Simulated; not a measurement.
# Vanadium at 300 K: resistivity times mean free path, and the ballistic length, from the (110) conductance

## What is wanted

A group that considers vanadium for very narrow lines needs two numbers. The first is the product ρλ of resistivity and mean free path. It belongs to the Fermi surface and not to the scatterers, so if walls or grains cut the mean free path down to some length ℓ, the resistivity rises to about ρλ/ℓ. The second is the length below which a line is ballistic, so that its resistance no longer falls as it is made shorter.

Both are worked here for body-centred cubic vanadium with the current normal to (110), and then applied to a line 30 nm long and 10 nm × 10 nm in section.

## The model

A state with velocity v_z carries the current e·v_z per length. The one-dimensional density of states, 1/(h·v_z), cancels the velocity, so each open channel conducts e²/h per spin. Counting the channels gives the ballistic conductance G of a cross-section A. With g the density of states per volume and averages taken over the Fermi surface,

G/A = e²g⟨|v_z|⟩/2

If the mean free path λ is the same for all states, diffusive transport gives

1/(ρλ) = e²g⟨v_z²/|v|⟩

The density of states weights each element of the surface by 1/|v|, so the speed drops out of both expressions. What remains are averages by area, marked S, over the angle θ between the surface normal and the current:

(G/A)·ρλ = ⟨|cos θ|⟩_S / (2⟨cos² θ⟩_S)

In a cubic crystal ⟨cos² θ⟩_S is exactly 1/3, because the three axes are equivalent and their squared cosines add up to 1. The spherical approximation enters only in setting ⟨|cos θ|⟩_S = 1/2. Then

ρλ = 3/(4·G/A)

For a line of length L between wide reservoirs, the ballistic and diffusive resistances are added:

R·A = A/G + ρL

The transmitted share of the flux is therefore

T = λ_b/(λ_b + L), with λ_b = 1/(ρ·G/A)

The length λ_b needs neither the sphere nor a constant mean free path, since it contains only the conductance and the resistivity.

## Working

The conductance and the resistivity are both computed. The starting structure of one or more of the runs came from the Crystallography Open Database.

| quantity | symbol | value | unit | origin |
| --- | --- | --- | --- | --- |
| open channels per spin in the cell's cross-section, zone and thermal mean at 300 K | M | 1.699 | – | computed [1] |
| cross-section of the cell | A | 6.475 | Å² | computed [1] |
| largest error estimate of the full conductance (mostly its k mesh) | δ_G | 3.0 | % | computed [1] |
| volume per atom in the ballistic calculation | V_1 | 13.85 | Å³ | from the cell |
| volume per atom in the calculation of the Fermi-surface integral | V_2 | 13.45 | Å³ | computed [2] |
| phonon-limited resistivity at 300 K | ρ | 25.56 | µΩ cm | computed [2] |
| length of the line | L | 30 | nm | chosen condition |
| side of its square section | w | 10 | nm | chosen condition |

[1] Computed: unnamed code, plane-wave DFT, PBE, PAW files; ballistic transport by layer matching (Landauer), zero bias.

[2] Computed: unnamed code, DFT PBE, scalar-relativistic, plane waves, PAW.

Constants: G_0 = 7.7481×10⁻⁵ S.

**Conductance per area.** G₀ already includes both spins, and 1 Å² = 10⁻²⁰ m²:

G/A = G₀M/A = 7.7481×10⁻⁵ S × 1.699 / (6.475×10⁻²⁰ m²) = 2.033×10¹⁵ S/m²

**Resistivity times mean free path.**

ρλ = 0.75 / (2.033×10¹⁵ S/m²) = 3.689×10⁻¹⁶ Ω m²

**Mean free path.** With 1 µΩ cm = 10⁻⁸ Ω m:

λ = 3.689×10⁻¹⁶ Ω m² / (25.56×10⁻⁸ Ω m) = 1.44×10⁻⁹ m = 1.44 nm

**Backscattering length.**

λ_b = 1 / (2.033×10¹⁵ S/m² × 25.56×10⁻⁸ Ω m) = 1.92×10⁻⁹ m = 1.92 nm

This is 4/3 of λ, as the two formulas require.

**The line.** Its section is w² = (10×10⁻⁹ m)² = 1.000×10⁻¹⁶ m². The ballistic part of its resistance is

R_b = 1 / (2.033×10¹⁵ S/m² × 1.000×10⁻¹⁶ m²) = 4.92 Ω

and the diffusive part, with walls that reflect specularly, is

R_d = 25.56×10⁻⁸ Ω m × 30×10⁻⁹ m / (1.000×10⁻¹⁶ m²) = 76.7 Ω

Together they make 81.6 Ω. The transmitted share is

T = 1.92 / (1.92 + 30) = 0.0602

## Check against the full Fermi-surface integral

The reference evaluates the integral of v_z²/|v| over the Fermi surface in a separate calculation, also with the PBE functional. It tests the spherical step, not the functional, and ρ does not enter it. The reference calculation, which also supplied ρ, ended with a warning that its eigensolver had not converged. How much this moves the reference is not known here.

| quantity | by hand | reference | unit | hand value less reference |
| --- | --- | --- | --- | --- |
| product of resistivity and mean free path | 3.689 | 3.51 (a) | 10⁻¹⁶ Ω m² | +0.18 (+5.1 %) |

(a) Full calculation, as in [2].

The estimate is 5.1 % high. Part of this comes from the volumes: the ballistic calculation used 13.85 Å³ per atom, the integral 13.45 Å³, about 3 % less. At a fixed number of channels per cell, G/A falls as the area of the cell grows, so ρλ goes as the volume to the power 2/3. This argues for about 2 % of the miss, with the right sign. The remaining 3 % or so is about as large as the error estimate of the conductance, so no failure of the spherical relation is resolved for this face.

## Answer and its doubt

The product ρλ is 3.7×10⁻¹⁶ Ω m² from the conductance, uncertain by about 5 %. With the computed resistivity, the crossover from ballistic to diffusive, where half the flux is transmitted, lies at 1.9 nm. Pure vanadium measured at room temperature has a lower resistivity than the computed one, so its crossover should be somewhat longer. A clearly ballistic conductor would have to be well below the crossover, and at 300 K the 30 nm line is diffusive in either case. With a 10 nm section, a ballistic piece would be a thin plate rather than a line.

The computed resistivity is the weak input. It is too high for pure bulk vanadium, and it comes from the run with the eigensolver warning; whether the two are connected is not known. Since λ_b goes as 1/ρ, a computed value 20 % above the true one, for example, would make the true λ_b longer by roughly 0.4 nm. The diffusive part of the line's resistance would be too high by the same 20 %, while the ballistic part would not change. Impurities and defects in a real film act the other way: they raise ρ and shorten λ_b. So 1.9 nm is not an upper limit for the crossover, and 81.6 Ω is not a lower limit for the sum of the ballistic and diffusive parts.

The resistance of the line is less secure than its regime. Current spreading into the reservoirs adds about ρ/4a on each side for a contact of radius a. For vanadium reservoirs and a near 5 nm, that is roughly 13 Ω per side with the computed ρ, more than the ballistic part itself. Diffuse walls and grain boundaries also add resistance. The wall effect should be moderate, because only electrons within about one mean free path of a wall feel it; the grain effect depends on the film.

## What would do better

For ρλ, both calculations should be repeated at one volume, with a denser k mesh for the conductance and a converged eigensolver for the integral. For the crossover length in pure vanadium, a measured bulk resistivity should take the place of the computed one. For the device, resistance should be measured on lines of equal section and several lengths. The slope gives the resistivity with walls and grains included, and the intercept gives the ballistic and spreading parts together.

## What the agreement says about vanadium

It does not show that vanadium has a spherical Fermi surface. The surface has several sheets of strong d character and is far from a sphere. The relation asks only that the area-weighted mean of |cos θ| be 1/2 along the current, and for any surface that mean is exactly 1/2 once averaged over all current directions. The result says that [110] lies close to this average in vanadium. Conductances through (100) and (111) would show how much the mean varies with direction, while ρλ itself must stay the same in a cubic crystal.

Wall times in the study that this comes from, which may hold more runs than are used here (PBE, V, cutoff 420 eV), on shared hosts:

| run | atoms | k-mesh | q-mesh | dense mesh | hardware | wall time |
| --- | --- | --- | --- | --- | --- | --- |
| cell relaxation | 1 | 14×14×14 | – | – | 4 threads of Intel Xeon 6975P-C (Granite Rapids) | 1.1 s |
| DFPT phonons and electron-phonon coupling | 1 | 18×18×18 | 6×6×6 | 24×24×24 | 4 threads of Intel Xeon 6975P-C (Granite Rapids) | 8.1 min |
| SCF and transmission | 2 | 16×16×9 | – | – | 4 threads of Arm Neoverse V1 | 73 s |
